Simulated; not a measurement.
# The self-interstitial Sr_i (8-fold void) in SrCl2 (Fm-3m) at charge 0, part 2 of 2

One charge state (0) of a self-interstitial in SrCl2 (Fm-3m), run in a cell of 54 host atoms with 1 Sr put in.

Plane-wave PAW DFT, PBEsol; relaxation and single points of a defect supercell.

So far: Set-up; Geometry, PBEsol.

## Step 3: Single point on the relaxed structure

Level of this step: plane-wave PAW DFT, PBEsol; single point of a neutral defect supercell on the structure relaxed with PBEsol.

The relaxed structure is kept and the sampling changed to a 2×2×2 shifted mesh. This run also reports how far each state near the gap is spread, and the spin density at the nuclei.

The sampling is now a 2×2×2 shifted mesh.

The input, q0_M2.point/input.yaml:

```yaml
crystal:
  checkpoint: "../q0_M2.relax.run"
  host: checkpoint
basis:
  ecutwfc: 420
  xc_grid: 2
hamiltonian:
  xc: pbesol
kpoints:
  mp_grid: { grid: [2, 2, 2], shift: [0.5, 0.5, 0.5] }
magnetization:
  spin_polarized: true
  initial_magnetization: 2
  spin_locking: { lock_magnetization: hard }
scf:
  occupations: { method: fermi_dirac, width: 0.01 }
  max_iter: 60
output:
  forces: true
  eigenvalues: true
  charged_corrections:
    epsilon: 3.02
    static_epsilon: 7.8
    defect_position: [0.25, 0.833333, 0.166667]
  eigenstates: { localisation: true }
  populations: true
  efg: {}
  band_densities: [{ bands: [v1, v1] }, { bands: [c1, c1] }]
  write_density: true
  write_potential: true
  volumetric_format: npy
  elf: true
checkpoint:
  read: "../q0_M2.relax.run"
  write: "../q0_M2.point.run"
  compress: false
  write_wavefunctions: false
  write_every: 100000
```

Launch:

```bash
> dft run input.yaml --threads 4 --pin off --max-ram 14131MiB --backend cpu --events-out ev --progress --plain --runs-dir out
```

Numbers of over 12 decimals in the logs are rounded to 6 here.

The program printed:

```text
[...]
crystal.checkpoint: the structure is that of <dir>, a `relax` run, at its step 4: its result, under pbesol at a charge of 0 e; 55 atoms read, 0 with a starting moment; crystal.structure_sha256 for this input is
Sr: output.efg is read without spin–orbit coupling, which moves field gradients at and beside such atoms by some per cent and up to a factor of two; PAW files take it under magnetization.noncollinear and magnetization.spin_orbit
[...]
Crystal: 55 atoms, lattice volume = 1483.219 Å³
Basis set: ecut = 420 eV, 29085 PW (Γ), exchange–correlation on 144×200×200 points (8 copies of the dense FFT grid, shifted against one another)
Bands: 277, of which v1, the nominal top of the filled ones, is band 221 counted from 1 (220 counted from 0)
Symmetry: 1 space group operations
[...]
k-points: 4 of 8 (time reversal used)
[...]
Stability of the state it starts from, as read at its close in the collinear treatment: not read negative (Ritz values of 1 − χ₀K, real part plus size of imaginary part, from 1.1 to 2.4, by its mixing steps under no symmetry); [...]
Starting moments: Σ|m| = 2 μB on 55 of 55 sites; this step starts from the density that it was given
[...]
iter 1 solved again at ethr=3.50e-7 eV; its pass at ethr=3.10e-3 eV (dr2=1.54e-3 eV) is discarded
[...]
SCF iter   6: F=-104674.706231 eV  HF=-104674.706231 eV  |F-HF|=5.25e-8  |Δ(HF+E_count)|=   7.64e-7  Δρ=6.22e-7 (↑6.22e-7 ↓5.35e-7)  dr2=4.48e-8  dr2_m=3.46e-10  M=2.000 μB ∫|m|=2.147 μB  ethr=2.26e-11  ⟨swp⟩=15.0  Hψ=18494  notcnv=0
SCF 1 converged in 6 iterations: F = -104674.706231 eV  dr2 = 4.48e-8
[...]
SCF converged after 6 iterations
[...]
Magnetization: 2.0000 μB (222.0000 up, 220.0000 down)
Absolute magnetization: 2.1432 μB (∫|ρ↑−ρ↓|, with the PAW one-centre terms)
[...]
Per-site moments (μB) at R_I (Å): [(0.054360, 1.210930), (0.000465991, 1.228591), (0.00747999, 1.214389), [... 52 left out ...]
Free energy (F): -104674.706231 eV
[...]
Internal energy: -104674.706231 eV  (E = F + TS)
E sigma→0 (E₀):  -104674.706231 eV
Fermi energy:    8.618396 (↑ 8.702838, ↓ 6.146444) eV
[...]
--- Forces (eV/Å), atoms counted from 1 ---
  atom   1  Sr    -0.00342948    -0.01256343     0.00229680
  atom   2  Cl     0.00125256     0.00490388     0.00314101
  atom   3  Cl    -0.00917886     0.00820288     0.00096912
  [... 7 atoms left out ...]
  atom  11  Cl     0.00755089    -0.01013005    -0.00046962
  [... 8 atoms left out ...]
  atom  20  Cl    -0.01005827    -0.00093866    -0.00103789
  atom  21  Cl     0.01146666     0.00213119     0.00217926
  [... 2 atoms left out ...]
  atom  24  Cl    -0.00789669     0.00132882     0.00870212
  [... 1 atom left out ...]
  atom  26  Cl     0.00891253    -0.00078019    -0.00945578
  [... 20 atoms left out ...]
  atom  47  Cl    -0.00674090     0.00489911     0.00619552
  atom  48  Cl     0.00597650    -0.00579755    -0.00480045
  [... 6 atoms left out ...]
  atom  55  Sr     0.00000212     0.00034632    -0.00189689
  max |Σ_I F_I| component: 6.90e-7 eV/Å
--- PAW observables at the nuclei: V_zz in 10²¹ V/m², potentials from the cell's mean, atoms counted from 1 ---
  atom   1  Sr V_zz =    -0.564871   η = 0.3010   by run symmetry: allowed
            electrostatic potential = -5506.294570 V   contact ρ = 400379.773856 e/Å³   contact ρ_s (e/Å³): all electrons +0.780840, valence +0.772750
  [... 2 lines on atoms farther from the defect left out ...]
  atom   3  Cl V_zz =    +1.673351   η = 0.0492   by run symmetry: allowed
[...]
atom  11  Cl V_zz =    +1.674106   η = 0.0496   by run symmetry: allowed
[...]
atom  20  Cl V_zz =    +1.708678   η = 0.0523   by run symmetry: allowed
[...]
atom  21  Cl V_zz =    +1.710516   η = 0.0506   by run symmetry: allowed
[...]
atom  24  Cl V_zz =    +1.674200   η = 0.0495   by run symmetry: allowed
[...]
atom  26  Cl V_zz =    +1.674070   η = 0.0515   by run symmetry: allowed
[...]
atom  47  Cl V_zz =    +1.706617   η = 0.0622   by run symmetry: allowed
[...]
atom  48  Cl V_zz =    +1.705541   η = 0.0632   by run symmetry: allowed
[...]
atom  55  Sr V_zz =    +0.102577   η = 0.9140   by run symmetry: allowed
[...]
--- Band table (eV; the first three rows and the last of 8) ---
[...]
[... further k-points left out ...]
--- Löwdin populations: 55 sites ---
  site symbol       q [e]    m [muB]
     0     Sr      8.3578     0.0093
     1     Cl      7.7141    -0.0003
     2     Cl      7.6915    -0.0048
  [... 7 atoms left out ...]
    10     Cl      7.6915    -0.0048
  [... 8 atoms left out ...]
    19     Cl      7.6922    -0.0049
    20     Cl      7.6922    -0.0049
  [... 2 atoms left out ...]
    23     Cl      7.6915    -0.0048
  [... 1 atom left out ...]
    25     Cl      7.6915    -0.0048
  [... 20 atoms left out ...]
    46     Cl      7.6916    -0.0049
    47     Cl      7.6916    -0.0049
  [... 6 atoms left out ...]
    54     Sr      8.3371     0.0139
  spilling = 0.012984 (of n_electrons = 442.000000)
--- Band densities, each state counted as filled ---
  window                                       electrons  max residual (eV)  cut levels
  bands: [v1, v1]                    1.000000 + 1.000000             1.6e-4           0
  bands: [c1, c1]                    1.000000 + 1.000000             1.5e-4           0
```

The job ended after 4.1 min (4 threads of Arm Neoverse V2, shared host; peak memory 7.5 GiB; 15 min of CPU time).

Reading the cycles: dr2 is the Hartree energy of the density residual (eV), the measure of convergence; HF is the Harris–Foulkes estimate of the energy, which meets the free energy F at convergence.

Under PBEsol at a 2×2×2 shifted mesh the largest force component on this structure is 0.01 eV/Å.

From eigenstates.tsv, first k-point; energies on the run's zero. The participation number counts the atoms that a state is spread over, of 55; bands count from 0.

```
spin  band  energy (eV)  occupation  participation  largest share on  share
down   214        3.226        1.00           34.5               Cl5   0.04
down   215        3.249        1.00           37.9              Cl36   0.03
down   216        3.278        1.00           28.2               Cl2   0.05
down   217        3.332        1.00           22.7               Cl5   0.08
down   218        3.413        1.00           35.9               Cl5   0.04
down   219        3.431        1.00           37.1               Cl2   0.04
down   220        8.909        0.00           18.4              Sr55   0.17
down   221        8.915        0.00           18.8              Sr55   0.16
down   222        9.063        0.00           54.1              Cl30   0.02
down   223        9.313        0.00           42.0              Sr52   0.04
down   224        9.313        0.00           40.2              Sr16   0.06
  up   216        3.274        1.00           28.0               Cl2   0.06
  up   217        3.328        1.00           22.6               Cl5   0.08
  up   218        3.410        1.00           35.9               Cl5   0.04
  up   219        3.427        1.00           37.1               Cl2   0.04
  up   220        8.403        1.00           10.6              Sr55   0.25
  up   221        8.406        1.00           10.2              Sr55   0.26
  up   222        8.981        0.00           54.3              Cl30   0.02
  up   223        9.233        0.00           38.7              Sr46   0.06
  up   224        9.251        0.00           41.8              Sr16   0.06
  up   225        9.294        0.00           42.5               Sr1   0.05
  up   226        9.355        0.00           48.2               Sr4   0.03
```

Under PBEsol at the first k-point of a 2×2×2 shifted mesh, the highest filled state is spin up, spread over 10 of 55 atoms, and the lowest empty one, 0.50 eV above it, is spin down, spread over 18 of 55 atoms.

Valence electrons by atom (Löwdin), nearest atoms first, with the excess over far atoms of the same element, which can also hold differences between inequivalent host sites (the log counts sites from 0):

```
atom  distance from the centre (Å)  electrons  excess
Sr55                          0.00      8.337  -0.023
 Cl3                          2.94      7.692  -0.021
Cl47                          2.94      7.692  -0.021
Cl20                          2.94      7.692  -0.021
Cl24                          2.94      7.692  -0.021
Cl26                          2.94      7.692  -0.021
Cl21                          2.95      7.692  -0.020
Cl48                          2.95      7.692  -0.021
```

The largest moments in the atoms' spheres: Sr55 0.28, Sr28 0.05, Sr22 0.05, Sr1 0.05, Sr49 0.05, Sr4 0.05 μB.

Contact couplings A = (2/3) μ0 ge μB gN μN ρs / (2S h), for each element's most abundant magnetic isotope:

```
atom  isotope  distance from the centre (Å)  contact spin density (e/Å³)  A (MHz)
Sr55     87Sr                          0.00                       -0.865     12.5
 Sr1     87Sr                          3.59                        0.781    -11.2
Sr28     87Sr                          3.59                        0.781    -11.2
Sr22     87Sr                          3.60                        0.780    -11.2
Sr49     87Sr                          3.60                        0.779    -11.2
Sr46     87Sr                          3.62                        0.746    -10.7
 Sr4     87Sr                          3.61                        0.745    -10.7
Cl48     35Cl                          2.95                      -0.0856     -2.8
Cl47     35Cl                          2.94                      -0.0855     -2.8
Cl20     35Cl                          2.94                      -0.0836     -2.7
```

Spin density in the ac plane at fractional y = 0.833, through the centre, with atoms of Sr within 0.45 Å of it.

Ten even steps from '_' (-0.23 × 1e-2 e/Å³) to '@' (2.12 × 1e-2 e/Å³), each cell a mean:
```
....................::::..............................
....................______............................
......................................................
......................................................
......................................................
......................................................
......................................................
......................................................
......................................................
......................................................
......................................................
......................................................
......................................................
......................................................
..____................................................
..::----::............................................
::--==++++==--::::....__........................__....
==++++**####**++++==--..__......................__..::
==++**%%@@@@##%%%%**++--............................::
::--++##%%--____**%%**==::............................
..::==**%%@@==..++@@%%**==::..........................
....--==**##%%%%%%@@%%##++==::........................
..__..::--====++******++==--::..__....................
............::::--======::::....__....................
```
Columns run along a (9.8 Å), rows up along c (14.7 Å). Atoms in or near the plane, at fractional coordinates: Sr at (0.25, 0.17).

ELF of down spins in the ac plane at fractional y = 0.833, through the centre, with atoms of Sr within 0.45 Å of it. It is the smooth field of the valence electrons, not physical close to the nuclei.

Values, 13 rows by 16 columns, each cell a mean:
```
0.32 0.15 0.27 0.13 0.12 0.60 0.82 0.72 0.32 0.15 0.27 0.12 0.12 0.60 0.81 0.72
0.41 0.14 0.02 0.01 0.02 0.16 0.38 0.48 0.39 0.13 0.02 0.01 0.02 0.17 0.40 0.50
0.35 0.31 0.15 0.02 0.00 0.01 0.06 0.23 0.35 0.31 0.15 0.02 0.00 0.01 0.06 0.24
0.68 0.82 0.68 0.21 0.06 0.19 0.13 0.24 0.66 0.82 0.68 0.21 0.07 0.20 0.13 0.25
0.20 0.35 0.50 0.21 0.14 0.61 0.75 0.51 0.21 0.36 0.51 0.22 0.14 0.62 0.75 0.51
0.51 0.13 0.03 0.03 0.04 0.33 0.62 0.70 0.51 0.14 0.03 0.03 0.04 0.32 0.62 0.70
0.18 0.12 0.04 0.01 0.00 0.01 0.06 0.16 0.19 0.13 0.05 0.01 0.00 0.01 0.06 0.14
0.73 0.76 0.55 0.13 0.03 0.06 0.07 0.38 0.73 0.76 0.56 0.15 0.03 0.06 0.06 0.36
0.29 0.60 0.65 0.26 0.14 0.53 0.55 0.28 0.28 0.59 0.65 0.26 0.12 0.52 0.56 0.29
0.45 0.07 0.29 0.35 0.20 0.45 0.78 0.78 0.47 0.11 0.10 0.06 0.07 0.49 0.78 0.79
0.21 0.08 0.65 0.66 0.55 0.55 0.19 0.26 0.22 0.09 0.02 0.00 0.01 0.05 0.16 0.25
0.59 0.56 0.33 0.45 0.63 0.71 0.21 0.27 0.59 0.56 0.33 0.06 0.01 0.02 0.06 0.35
0.48 0.77 0.73 0.26 0.10 0.29 0.28 0.18 0.50 0.78 0.72 0.24 0.10 0.36 0.31 0.17
```
Columns run along a (9.8 Å), rows up along c (14.7 Å). Atoms in or near the plane, at fractional coordinates: Sr at (0.25, 0.17).

Electrostatic potential energy in the ac plane at fractional y = 0.833, through the centre, with atoms of Sr within 0.45 Å of it. With pseudopotentials it is smooth inside the atoms' cores, unlike the true potential.

Ten even steps from '0' (-2 eV) to '9' (10 eV), each cell a mean:
```
999999998644689999999986568
899999999853478999999986435
899999999998788999999999877
999999999999999999999999999
999999999999999999999999999
766899999999987678999999998
753579999999986436899999999
986678999888998766899988899
999999998755789998999976468
899999999864478999999987446
899999999987778999999999877
999999999999999999999999999
999999999999998999999999999
766899999999986578999999998
753479999999986436899999999
986568999889998766899988899
888777898755789999999986567
776533467753479999999997435
775100002577789999999999877
986200000047899999999999999
988620000016889999999999999
766774100015776678999999999
753468765567886336899999999
987678998778898766899988899
```
Columns run along a (9.8 Å; values clipped at the 3rd and 97th percentile), rows up along c (14.7 Å). Atoms in or near the plane, at fractional coordinates: Sr at (0.25, 0.17).

From the caveats of place-levels on the PBEsol run of this state at a 2×2×2 shifted mesh, each cut to its opening words:

- charge 0 (2 μB): its alignment with the host at atomic sites is doubtful: the mean over the far sites moves by -0.0807 eV from their farther parts to their nearer, more than [...]

## Step 4: Outcome

```
charge                                                                 : 0
total moment                                                           : 2.00 μB, locked in the input
energy gained in the first finished relaxation of this state as set up : 0.63 eV, from the start as set up
largest displacement from the places given at the start                : 0.16 Å
neighbours of Sr55                                                     : Cl 2.94, Cl 2.94, Cl 2.94, Cl 2.94, Cl 2.94, Cl 2.94, Cl 2.94, Cl 2.94 Å
highest filled state at the first k-point                              : spin up, spread over 10 of 55 atoms
lowest empty state at the first k-point                                : 0.50 eV above it, spin down, spread over 18 of 55 atoms
largest contact hyperfine coupling                                     : 12.5 MHz (87Sr, Sr55)
```

**Reading.** At charge 0 the cell relaxes by 0.63 eV from its start (a figure that depends in part on that start) in its first finished relaxation; after the last one (PBEsol) atoms stand up to 0.16 Å from the places given at the start; at the first k-point the highest filled state is spread over 10 of 55 atoms and the lowest empty one lies 0.50 eV above it. place-levels (PBEsol) holds charge 0 at 2 μB (lowest) and 0 μB (0.21 eV over the lowest), and puts (+1/0) at 4.63 eV and (0/−1) at 5.33 eV (with band filling) above the valence top, with a gap of 5.25 eV. The energy fell by 0.625 eV from the randomly displaced start; against the sites as typed, Sr46 ends farthest off, by 0.16 Å, once the mean shift is taken out. What this leaves open: PBEsol makes the gap too small and tends to spread out bound carriers.

[Logs are printed without paths, hosts, clocks, repeated set-up lines and the standing remarks that a program may print on its own settings, such as how far it seeks lower states.]

[Hosts, paths, dates, database ids (printed as entryN), source tags and the programs' standing remarks are cut or masked in the printed files.]

[A defect's name tells the site on which it was built; relaxed atoms can leave that site.]

[For some hosts the program warned that the k-mesh of the response run may be too coarse for force constants and the static dielectric constant; such warnings are not shown here.]
